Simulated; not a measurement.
## Magnetic state of CrClO from several starts

Aim: find out whether CrClO carries moments, and which collinear order costs least.

Method: PBE with U = 3.5 eV on Cr d; plane-wave spin-polarised DFT, collinear, default PAW files, self-consistent single point.

### Step 1. The structure

It takes space group Pmmn (No. 59, orthorhombic). Conventional cell: a = 3.190 Å, b = 3.867 Å, c = 7.952 Å, α = 90.00°, β = 90.00°, γ = 90.00°. Cr has 4 O at 1.98 to 2.03 Å and 2 Cl at 2.32 Å nearest. Nearest to Cl lie 2 Cr at 2.32 Å. Nearest to O lie 4 Cr at 1.98 to 2.03 Å. Farther neighbours and most contacts between anions are not listed.

### Step 2. Run 1 (ferro ++)

The first start has every moment pointing the same way.

The input, input.yaml:

```yaml
crystal:
  lattice:
    - [3.19007562, 0.0, 0.0]
    - [0.0, 3.86656054, 0.0]
    - [0.0, 0.0, 7.95246044]
  atoms:
    - { symbol: Cr, position: [0.0, 0.0, 0.10604032], spin: 3.0 }
    - { symbol: Cr, position: [0.5, 0.5, 0.89395968], spin: 3.0 }
    - { symbol: Cl, position: [0.0, 0.5, 0.68142194] }
    - { symbol: Cl, position: [0.5, 0.0, 0.31857806] }
    - { symbol: O, position: [0.5, 0.0, 0.9478179] }
    - { symbol: O, position: [0.0, 0.5, 0.0521821] }
magnetization:
  spin_polarized: true
kpoints:
  mp_grid: { grid: [10, 8, 4] }
hamiltonian:
  xc: pbe
  hubbard: { sites: [{ species: Cr, l: d, u_eff: 3.5 }] }
scf:
  occupations: { method: fermi_dirac, width: 0.1 }
checkpoint:
  write: ground.run
  compress: false
  write_wavefunctions: false
  write_every: 100000
```

Run with:

```console
> dft run input.yaml --threads 4 --pin off --max-ram 8192MiB --backend cpu --events-out ev --progress --plain --runs-dir out
```

Numbers of over 12 decimals in the logs are rounded to 6 here.

What it wrote:

```text
Cr: projections on atomic orbitals take those of the free atom [Ne] 3s2 3p6 3d5 4s1, of charge +0.00 (hamiltonian.pseudopotentials.projection_atoms); the dataset's partial waves leave at most 7.0e-7 of an orbital's norm unspanned inside its sphere
Cl: projections on atomic orbitals take those of the free atom [Ne] 3s2 3p5, of charge +0.00 (hamiltonian.pseudopotentials.projection_atoms); the dataset's partial waves leave at most 2.1e-7 of an orbital's norm unspanned inside its sphere
O: projections on atomic orbitals take those of the free atom [He] 2s2 2p4, of charge +0.00 (hamiltonian.pseudopotentials.projection_atoms); the dataset's partial waves leave at most 1.9e-8 of an orbital's norm unspanned inside its sphere
Engine: dft, aarch64-unknown-linux-gnu
Pseudopotentials: kind: paw
Pseudopotential: Cr, paw, valence charge 14, recommended cutoff 420 eV (normal), Cr.paw
Pseudopotential: Cl, paw, valence charge 7, recommended cutoff 420 eV (normal), Cl.paw
Pseudopotential: O, paw, valence charge 6, recommended cutoff 420 eV (normal), O.paw
Functional definition: PBE
  parameter kappa = 0.804
  parameter beta = 0.066725
  exchange = pbe_x(kappa = kappa, mu = beta*pi^2/3)
  correlation = pbe_c(beta = beta)
Crystal: 6 atoms, lattice volume = 98.091 Å³
Basis set: ecut = 420 eV, 1949 PW (Γ)
Bands: 36, of which v1, the nominal top of the filled ones, is band 27 counted from 1 (26 counted from 0)
Symmetry: 8 space group operations
Space group: Pmmn (ITA 59), of the structure as read, at distance tolerance 4.6e-5 Å
Magnetic group: BNS 59.405 (UNI 503), of the structure as read, at distance tolerance 4.6e-5 Å
k-points: 90 of 320
Non-local potential: Cr, projectors of the file, l = 0: 3, l = 1: 2, l = 2: 3, l = 3: 1
Non-local potential: Cl, projectors of the file, l = 0: 2, l = 1: 2, l = 2: 2
Non-local potential: O, projectors of the file, l = 0: 2, l = 1: 2, l = 2: 1
PAW form: soft (Blöchl's): semilocal exchange-correlation on the pseudo side does not see the compensation charge
PAW one-centre angular grid: Cr, 590 points (default); XC on 64 Gauss nodes
PAW one-centre angular grid: Cl, 110 points (default); XC on 64 Gauss nodes
PAW one-centre angular grid: O, 110 points (default); XC on 64 Gauss nodes
Initial density: superposition of atomic densities (chi_scale 0.1, normalization cell, long waves kept (reshape's long-wave potential 0.72 eV rms))
Starting moments: Σ|m| = 6 μB on 2 of 6 sites
Initial wavefunctions: pseudopotential atomic-orbital guess
Functional: x = pbe(κ = 0.804, μ = 0.219515), c = pbe(β = 0.066725)
SCF iter   1: F=—  HF=-10051.191283 eV  |F-HF|=—  |Δ(HF+E_count)|=         —  Δρ=8.34e-2 (↑8.34e-2 ↓4.21e-2)  dr2=4.51e1  dr2_m=8.64e-1  M=6.004 μB ∫|m|=8.132 μB  β_m=1.00  ethr=3.10e-3  ⟨swp⟩=6.2  Hψ=26366  notcnv=0
preconditioner: auto → Kerker (q_TF=auto, 2.470 Å⁻¹)  [metal: Δε(μ)=0.060 eV  Ē_g=10.025 eV  σ=0.100 eV  W_gap=0.15  n_scr=22 (ndim 8)  ℏωp=23.1 eV  f_vac=0.118  D(μ)=1.85/eV (n_scr^D=10)]
spin=Collinear: Kerker preconditioning applied to the charge; magnetization (m = ρ↑ − ρ↓) channel mixes plain (no charge-response kernel on spin).
SCF iter   2: F=—  HF=-10049.227818 eV  |F-HF|=—  |Δ(HF+E_count)|=    1.96e0  Δρ=3.06e-2 (↑3.06e-2 ↓2.31e-2)  dr2=6.72e0  dr2_m=2.33e-1  M=6.000 μB ∫|m|=7.387 μB  β_m=0.30  ethr=3.10e-3  ⟨swp⟩=3.5  Hψ=15081  notcnv=0  defer=172
SCF iter   3: F=—  HF=-10049.493796 eV  |F-HF|=—  |Δ(HF+E_count)|=   2.66e-1  Δρ=2.42e-2 (↑2.42e-2 ↓1.57e-2)  dr2=3.43e0  dr2_m=1.70e-1  M=6.000 μB ∫|m|=7.232 μB  β_m=0.30  ethr=3.10e-3  ⟨swp⟩=2.3  Hψ=9742  notcnv=0  defer=174
SCF iter   4: F=—  HF=-10049.516177 eV  |F-HF|=—  |Δ(HF+E_count)|=   2.24e-2  Δρ=1.55e-2 (↑1.55e-2 ↓1.17e-2)  dr2=1.00e0  dr2_m=9.70e-2  M=6.000 μB ∫|m|=7.131 μB  β_m=0.30  ethr=3.10e-3  ⟨swp⟩=2.5  Hψ=10167  notcnv=0  defer=174
SCF iter   5: F=—  HF=-10049.538702 eV  |F-HF|=—  |Δ(HF+E_count)|=   2.25e-2  Δρ=1.46e-2 (↑1.46e-2 ↓1.14e-2)  dr2=3.24e-1  dr2_m=9.15e-2  M=6.000 μB ∫|m|=6.943 μB  β_m=0.30  ethr=1.86e-3  ⟨swp⟩=3.2  Hψ=11437  notcnv=0  defer=175
SCF iter   6: F=—  HF=-10049.667050 eV  |F-HF|=—  |Δ(HF+E_count)|=   1.28e-1  Δρ=9.40e-3 (↑9.40e-3 ↓9.22e-3)  dr2=1.32e-1  dr2_m=4.89e-2  M=6.000 μB ∫|m|=6.891 μB  β_m=0.30  ethr=5.99e-4  ⟨swp⟩=2.1  Hψ=8575  notcnv=0  defer=175
SCF iter   7: F=—  HF=-10049.791448 eV  |F-HF|=—  |Δ(HF+E_count)|=   1.24e-1  Δρ=8.17e-3 (↑4.51e-3 ↓8.17e-3)  dr2=9.13e-2  dr2_m=2.38e-2  M=6.000 μB ∫|m|=6.862 μB  β_m=0.30  ethr=2.45e-4  ⟨swp⟩=2.0  Hψ=11109  notcnv=0  defer=175
SCF iter   8: F=—  HF=-10049.839377 eV  |F-HF|=—  |Δ(HF+E_count)|=   4.79e-2  Δρ=5.48e-3 (↑5.12e-3 ↓5.48e-3)  dr2=1.65e-2  dr2_m=2.22e-2  M=6.000 μB ∫|m|=6.779 μB  β_m=0.30  ethr=1.69e-4  ⟨swp⟩=2.2  Hψ=8506  notcnv=0  defer=175
Mixer restart at iter 8: flushing history
spin-set hold released at iteration 8 (site moments contracting): the magnetisation degrees of freedom join the quasi-Newton model from the next iteration; the mixer history was flushed
SCF iter   9: F=—  HF=-10049.875827 eV  |F-HF|=—  |Δ(HF+E_count)|=   3.64e-2  Δρ=4.57e-3 (↑4.57e-3 ↓4.18e-3)  dr2=9.83e-3  dr2_m=1.55e-2  M=6.000 μB ∫|m|=6.731 μB  β_m=0.61  ethr=3.05e-5  ⟨swp⟩=1.0  Hψ=6344  notcnv=0  defer=175
SCF iter  10: F=—  HF=-10049.936843 eV  |F-HF|=—  |Δ(HF+E_count)|=   6.10e-2  Δρ=1.76e-3 (↑1.13e-3 ↓1.76e-3)  dr2=1.95e-3  dr2_m=1.50e-3  M=6.000 μB ∫|m|=6.560 μB  β_m=0.80  ethr=1.82e-5  ⟨swp⟩=2.0  Hψ=12693  notcnv=0  defer=176
SCF iter  11: F=—  HF=-10049.939756 eV  |F-HF|=—  |Δ(HF+E_count)|=   2.91e-3  Δρ=1.74e-3 (↑1.74e-3 ↓2.85e-4)  dr2=3.57e-3  dr2_m=6.05e-4  M=6.000 μB ∫|m|=6.513 μB  β_m=0.76  ethr=3.62e-6  ⟨swp⟩=2.0  Hψ=11856  notcnv=0  defer=176
SCF iter  12: F=—  HF=-10049.939831 eV  |F-HF|=—  |Δ(HF+E_count)|=   7.48e-5  Δρ=3.81e-4 (↑2.38e-4 ↓3.81e-4)  dr2=5.68e-4  dr2_m=3.19e-5  M=6.000 μB ∫|m|=6.492 μB  β_m=0.88  ethr=3.62e-6  ⟨swp⟩=2.1  Hψ=10112  notcnv=0  defer=176
SCF iter  13: F=—  HF=-10049.939912 eV  |F-HF|=—  |Δ(HF+E_count)|=   8.07e-5  Δρ=1.70e-4 (↑1.70e-4 ↓1.42e-4)  dr2=2.68e-4  dr2_m=2.86e-6  M=6.000 μB ∫|m|=6.487 μB  β_m=0.94  ethr=1.05e-6  ⟨swp⟩=1.6  Hψ=8124  notcnv=0  defer=176
SCF iter  14: F=—  HF=-10049.939902 eV  |F-HF|=—  |Δ(HF+E_count)|=   9.85e-6  Δρ=6.18e-5 (↑6.02e-5 ↓6.18e-5)  dr2=5.03e-5  dr2_m=9.94e-8  M=6.000 μB ∫|m|=6.485 μB  β_m=0.97  ethr=4.96e-7  ⟨swp⟩=1.8  Hψ=7689  notcnv=0  defer=176
SCF iter  15: F=—  HF=-10049.939897 eV  |F-HF|=—  |Δ(HF+E_count)|=   5.17e-6  Δρ=5.30e-5 (↑5.30e-5 ↓4.20e-5)  dr2=1.43e-5  dr2_m=4.43e-7  M=6.000 μB ∫|m|=6.485 μB  β_m=0.85  ethr=9.31e-8  ⟨swp⟩=2.2  Hψ=9391  notcnv=0  defer=176
SCF iter  16: F=—  HF=-10049.939894 eV  |F-HF|=—  |Δ(HF+E_count)|=   2.50e-6  Δρ=1.86e-5 (↑1.86e-5 ↓1.38e-5)  dr2=1.26e-6  dr2_m=2.24e-8  M=6.000 μB ∫|m|=6.486 μB  β_m=0.93  ethr=2.64e-8  ⟨swp⟩=2.3  Hψ=9420  notcnv=0  defer=176
SCF iter  17: F=—  HF=-10049.939894 eV  |F-HF|=—  |Δ(HF+E_count)|=   1.30e-7  Δρ=4.85e-6 (↑4.85e-6 ↓4.66e-6)  dr2=2.15e-7  dr2_m=8.74e-10  M=6.000 μB ∫|m|=6.486 μB  β_m=0.96  ethr=2.33e-9  ⟨swp⟩=2.2  Hψ=9335  notcnv=0  defer=176
SCF iter  18: F=-10049.939894 eV  HF=-10049.939894 eV  |F-HF|=6.24e-10  |Δ(HF+E_count)|=   5.09e-8  Δρ=2.90e-6 (↑2.90e-6 ↓1.95e-6)  dr2=3.34e-8  dr2_m=8.28e-10  M=6.000 μB ∫|m|=6.486 μB  ethr=1.85e-10  ⟨swp⟩=2.1  Hψ=12092  notcnv=0
SCF 1 converged in 18 iterations: F = -10049.939894 eV  dr2 = 3.34e-8
  greatest PAW one-centre occupation: 1.000 electrons in one spin orbital (limit 2), on the Cr atom at site 1 (counted from 0), in its partial waves of l = 0
SCF converged after 18 iterations
Magnetization: 6.0000 μB (30.0000 up, 24.0000 down)
Absolute magnetization: 6.4845 μB (∫|ρ↑−ρ↓|, with the PAW one-centre terms)
Spin contamination: 0.0817 ħ² per cell (⟨S²⟩ above its minimum at these occupations)
Per-site moments (μB) at R_I (Å): [(2.490117, 0.816814), (2.490117, 0.816814), (-0.029847, 0.958645), (-0.029847, 0.958645), (-0.052815, 0.816814), (-0.052815, 0.816814)]
Free energy (F): -10049.939894 eV
Harris-Foulkes:  -10049.939894 eV  (|F-HF|=6.24e-10)
Internal energy: -10049.939876 eV  (E = F + TS)
E sigma→0 (E₀):  -10049.939885 eV
Entropy (-TS):   -0.000019 eV (-0.003 meV/atom)
Fermi energy:    6.772879 eV
--- Per-component energies (eV) ---
  E_band       = -699.724081
  E_kinetic    = 1352.822529
  E_local      = -8277.281468  (includes V_loc(G=0)·N_el)
  E_nonlocal   = 314.315248
  E_hartree    = 3622.967759
  E_xc         = -638.727784
  E_vxc        = -785.283596  (∫ρ·V_xc dr)
  E_hubbard    = 3.760506  (on-site DFT+U / exact-exchange correction)
  E_vhub       = -7.784247  (the Hubbard potential's part of the band-sum identity)
  E_paw        = -4025.857683  (= ΣΔE_a)
  E_vpaw       = -542.450677  (= ΣTr[D̂ρ^β])
  E_aug_tail   = 0.005852  (compensation charges beyond the density's cutoff)
  E_ewald      = -2401.944835
  E_smearing   = -0.000019  (= −TS)
  E_closure    = 0.000000  (closes the sum)
  Σ components = -10049.939894   (vs F -10049.939894, Δ=0.00e0)
Occupation matrices written to <dir>
```

It took 13 s on 4 threads of Arm Neoverse V2, shared host; peak memory 0.82 GiB; 49 s of CPU time.

The column dr2 measures how far the density is from self-consistency, as an energy; F and HF (Harris–Foulkes) agree once it is small.

Site moment by atom:

| atom | site moment (μB) |
| --- | --- |
| Cr1 | 2.49 |
| Cr2 | 2.49 |
| Cl3 | -0.03 |
| Cl4 | -0.03 |
| O5 | -0.05 |
| O6 | -0.05 |

The run ends ferromagnetic, with moments up to 2.49 μB.

### Step 3. Run 2 (antiferro +−)

Now an order with opposed moments, at the same cutoff and smearing.

The shells start from the occupation matrices of the lowest run so far, in the hope that the orders share one orbital state.

The input, input.yaml:

```yaml
crystal:
  lattice:
    - [3.19007562, 0.0, 0.0]
    - [0.0, 3.86656054, 0.0]
    - [0.0, 0.0, 7.95246044]
  atoms:
    - { symbol: Cr, position: [0.0, 0.0, 0.10604032], spin: 3.0 }
    - { symbol: Cr, position: [0.5, 0.5, 0.89395968], spin: -3.0 }
    - { symbol: Cl, position: [0.0, 0.5, 0.68142194] }
    - { symbol: Cl, position: [0.5, 0.0, 0.31857806] }
    - { symbol: O, position: [0.5, 0.0, 0.9478179] }
    - { symbol: O, position: [0.0, 0.5, 0.0521821] }
magnetization:
  spin_polarized: true
kpoints:
  mp_grid: { grid: [10, 8, 4] }
hamiltonian:
  xc: pbe
  hubbard:
    occupation_matrices:
      a0_more:
        matrix:
          - [0.8558, 0.0, 0.0, -0.2597, 0.0]
          - [0.0, 0.3773, 0.0, 0.0, 0.0]
          - [0.0, 0.0, 0.9814, 0.0, 0.0]
          - [-0.2597, 0.0, 0.0, 0.4763, 0.0]
          - [0.0, 0.0, 0.0, 0.0, 0.9873]
      a0_less:
        matrix:
          - [0.1024, 0.0, 0.0, 0.056, 0.0]
          - [0.0, 0.2377, 0.0, 0.0, 0.0]
          - [0.0, 0.0, 0.0822, 0.0, 0.0]
          - [0.056, 0.0, 0.0, 0.1948, 0.0]
          - [0.0, 0.0, 0.0, 0.0, 0.0776]
      a1_more:
        matrix:
          - [0.8558, 0.0, 0.0, -0.2597, 0.0]
          - [0.0, 0.3773, 0.0, 0.0, 0.0]
          - [0.0, 0.0, 0.9814, 0.0, 0.0]
          - [-0.2597, 0.0, 0.0, 0.4763, 0.0]
          - [0.0, 0.0, 0.0, 0.0, 0.9873]
      a1_less:
        matrix:
          - [0.1024, 0.0, 0.0, 0.056, 0.0]
          - [0.0, 0.2377, 0.0, 0.0, 0.0]
          - [0.0, 0.0, 0.0822, 0.0, 0.0]
          - [0.056, 0.0, 0.0, 0.1948, 0.0]
          - [0.0, 0.0, 0.0, 0.0, 0.0776]
    sites:
      - { site: 0, l: d, u_eff: 3.5, starting_ns: [{ spin: up, occupation_matrix: a0_more }, { spin: down, occupation_matrix: a0_less }] }
      - { site: 1, l: d, u_eff: 3.5, starting_ns: [{ spin: up, occupation_matrix: a1_less }, { spin: down, occupation_matrix: a1_more }] }
scf:
  occupations: { method: fermi_dirac, width: 0.1 }
  lower_state_search: "off"
checkpoint:
  write: ground.run
  compress: false
  write_wavefunctions: false
  write_every: 100000
```

What it wrote:

```text
[...]
Crystal: 6 atoms, lattice volume = 98.091 Å³
Basis set: ecut = 420 eV, 1949 PW (Γ)
Bands: 36, of which v1, the nominal top of the filled ones, is band 27 counted from 1 (26 counted from 0)
Symmetry: 4 space group operations
[...]
k-points: 90 of 320 (time reversal used)
[...]
Starting moments: Σ|m| = 6 μB on 2 of 6 sites
Starting magnetic order: antiferromagnet; an inversion exchanges its spin sublattices: spin-degenerate at every k-point
[...]
SCF iter   1: F=—  HF=-10051.364353 eV  |F-HF|=—  |Δ(HF+E_count)|=         —  Δρ=4.74e-2 (↑4.74e-2 ↓4.74e-2)  dr2=2.29e1  dr2_m=4.64e-1  M=0.000 μB ∫|m|=6.867 μB  β_m=1.00  ethr=3.10e-3  ⟨swp⟩=6.3  Hψ=27345  notcnv=0
[...]
SCF iter   2: F=—  HF=-10050.661766 eV  |F-HF|=—  |Δ(HF+E_count)|=   7.03e-1  Δρ=2.29e-2 (↑2.29e-2 ↓2.29e-2)  dr2=6.84e0  dr2_m=4.73e-2  M=0.000 μB ∫|m|=6.741 μB  β_m=0.30  ethr=3.10e-3  ⟨swp⟩=3.6  Hψ=14145  notcnv=0
[...]
spin=Collinear: Resta preconditioning applied to the charge; magnetization (m = ρ↑ − ρ↓) channel mixes plain (no charge-response kernel on spin).
SCF iter   3: F=—  HF=-10050.136336 eV  |F-HF|=—  |Δ(HF+E_count)|=   5.25e-1  Δρ=1.38e-2 (↑1.38e-2 ↓1.38e-2)  dr2=2.26e0  dr2_m=2.99e-2  M=0.000 μB ∫|m|=6.676 μB  β_m=0.30  ethr=3.10e-3  ⟨swp⟩=3.2  Hψ=12423  notcnv=0  defer=238
[...]
SCF iter  15: F=-10049.907958 eV  HF=-10049.907958 eV  |F-HF|=6.45e-9  |Δ(HF+E_count)|=   2.19e-8  Δρ=2.36e-6 (↑2.36e-6 ↓1.60e-6)  dr2=1.11e-8  dr2_m=1.12e-9  M=-0.000 μB ∫|m|=6.425 μB  ethr=1.74e-10  ⟨swp⟩=1.0  Hψ=16738  notcnv=0
SCF 1 converged in 15 iterations: F = -10049.907958 eV  dr2 = 1.11e-8
[...]
SCF converged after 15 iterations
an eigenvalue changed by more than its tolerance at an iteration that met the thresholds in force, so the SCF went on 1 time: the last check found none over its tolerance
Magnetization: -0.0000 μB (27.0000 up, 27.0000 down)
Absolute magnetization: 6.4327 μB (∫|ρ↑−ρ↓|, with the PAW one-centre terms)
[...]
Per-site moments (μB) at R_I (Å): [(2.461370, 0.816814), (-2.461377, 0.816814), (0.028835, 0.958645), (-0.028832, 0.958645), (-0.015453, 0.816814), (0.015441, 0.816814)]
Free energy (F): -10049.907958 eV
[...]
Internal energy: -10049.907953 eV  (E = F + TS)
E sigma→0 (E₀):  -10049.907955 eV
Entropy (-TS):   -0.000005 eV (-0.001 meV/atom)
Fermi energy:    6.781730 eV
[...]
--- Specified on-site occupations, and those of the state reported ---
  electrons in the specified blocks: 8.7456 specified, 8.7449 found
  site 0 (l=d) ↑: largest change of an orbital's occupation 0.0187; electrons 3.6781 specified, 3.6607 found; spectral distance 0.0187
  site 1 (l=d) ↓: largest change of an orbital's occupation 0.0187; electrons 3.6781 specified, 3.6607 found; spectral distance 0.0187
[...]
Occupation matrices written to <dir>
```

The job ended after 22 s (4 threads; peak memory 0.79 GiB; 84 s of CPU time).

Site moment by atom:

| atom | site moment (μB) |
| --- | --- |
| Cr1 | 2.46 |
| Cr2 | -2.46 |
| Cl3 | 0.03 |
| Cl4 | -0.03 |
| O5 | -0.02 |
| O6 | 0.02 |

The run ends antiferromagnetic, with moments up to 2.46 μB, 5.32 meV an atom above the first run in free energy.

### Step 4. Run 3 (antiferro q=(1/2,0,0) +−+−)

Wavevectors q are in fractions of the reciprocal vectors of the first cell as typed.

To compare like with like, the orbital state of the lowest run so far is carried over.

This order needs a doubled cell of 12 atoms.

Edit input.yaml of step 3 so:

```diff
@@ -2,3 +2,3 @@
   lattice:
-    - [3.19007562, 0.0, 0.0]
+    - [6.38015124, 0.0, 0.0]
     - [0.0, 3.86656054, 0.0]
@@ -7,7 +7,13 @@
     - { symbol: Cr, position: [0.0, 0.0, 0.10604032], spin: 3.0 }
-    - { symbol: Cr, position: [0.5, 0.5, 0.89395968], spin: -3.0 }
+    - { symbol: Cr, position: [0.5, 0.0, 0.10604032], spin: -3.0 }
+    - { symbol: Cr, position: [0.25, 0.5, 0.89395968], spin: 3.0 }
+    - { symbol: Cr, position: [0.75, 0.5, 0.89395968], spin: -3.0 }
     - { symbol: Cl, position: [0.0, 0.5, 0.68142194] }
-    - { symbol: Cl, position: [0.5, 0.0, 0.31857806] }
-    - { symbol: O, position: [0.5, 0.0, 0.9478179] }
+    - { symbol: Cl, position: [0.5, 0.5, 0.68142194] }
+    - { symbol: Cl, position: [0.25, 0.0, 0.31857806] }
+    - { symbol: Cl, position: [0.75, 0.0, 0.31857806] }
+    - { symbol: O, position: [0.25, 0.0, 0.9478179] }
+    - { symbol: O, position: [0.75, 0.0, 0.9478179] }
     - { symbol: O, position: [0.0, 0.5, 0.0521821] }
+    - { symbol: O, position: [0.5, 0.5, 0.0521821] }
 magnetization:
@@ -15,3 +21,3 @@
 kpoints:
-  mp_grid: { grid: [10, 8, 4] }
+  mp_grid: { grid: [5, 8, 4] }
 hamiltonian:
@@ -50,3 +56,5 @@
       - { site: 0, l: d, u_eff: 3.5, starting_ns: [{ spin: up, occupation_matrix: a0_more }, { spin: down, occupation_matrix: a0_less }] }
-      - { site: 1, l: d, u_eff: 3.5, starting_ns: [{ spin: up, occupation_matrix: a1_less }, { spin: down, occupation_matrix: a1_more }] }
+      - { site: 1, l: d, u_eff: 3.5, starting_ns: [{ spin: up, occupation_matrix: a0_less }, { spin: down, occupation_matrix: a0_more }] }
+      - { site: 2, l: d, u_eff: 3.5, starting_ns: [{ spin: up, occupation_matrix: a1_more }, { spin: down, occupation_matrix: a1_less }] }
+      - { site: 3, l: d, u_eff: 3.5, starting_ns: [{ spin: up, occupation_matrix: a1_less }, { spin: down, occupation_matrix: a1_more }] }
 scf:
```

What it wrote:

```text
[...]
Crystal: 12 atoms, lattice volume = 196.181 Å³
Basis set: ecut = 420 eV, 3859 PW (Γ)
Bands: 72, of which v1, the nominal top of the filled ones, is band 54 counted from 1 (53 counted from 0)
Symmetry: 4 space group operations
[...]
k-points: 55 of 160
[...]
Starting moments: Σ|m| = 12 μB on 4 of 12 sites
[...]
Free energy (F): -20099.829523 eV
[...]
Internal energy: -20099.829517 eV  (E = F + TS)
E sigma→0 (E₀):  -20099.829520 eV
Entropy (-TS):   -0.000006 eV (-0.000 meV/atom)
Fermi energy:    6.706727 eV
[...]
--- Specified on-site occupations, and those of the state reported ---
  electrons in the specified blocks: 17.4912 specified, 17.4948 found
[...]
Occupation matrices written to <dir>
[key lines of the parts left out:]
SCF converged after 15 iterations
Magnetization: -0.0000 μB (54.0000 up, 54.0000 down)
```

The job ended after 36 s (4 threads; peak memory 1.6 GiB; 2.3 min of CPU time).

Site moment by atom:

| atom | site moment (μB) |
| --- | --- |
| Cr1 | 2.46 |
| Cr2 | -2.46 |
| Cr3 | 2.46 |
| Cr4 | -2.46 |
| Cl5 | 0.00 |
| Cl6 | 0.00 |
| Cl7 | 0.00 |
| Cl8 | 0.00 |
| O9 | -0.02 |
| O10 | 0.02 |
| O11 | -0.02 |
| O12 | 0.02 |

The run ends antiferromagnetic, with moments up to 2.46 μB, 4.19 meV an atom above the first run in free energy.

(Part 1 of 2 ends here.)

[Logs and program files are shortened in this print: banners, set-up blocks, solver, clock and traceback lines can be left out without a mark of their own.]

[Logs are printed without paths, hosts, clocks, repeated set-up lines and the standing remarks that a program may print on its own settings, such as how far it seeks lower states.]

[Hosts, paths, dates, database ids (printed as entryN), source tags and the programs' standing remarks are cut or masked in the printed files.]

[Where a cell is said to come from a database of computed structures, the database is the Materials Project.]
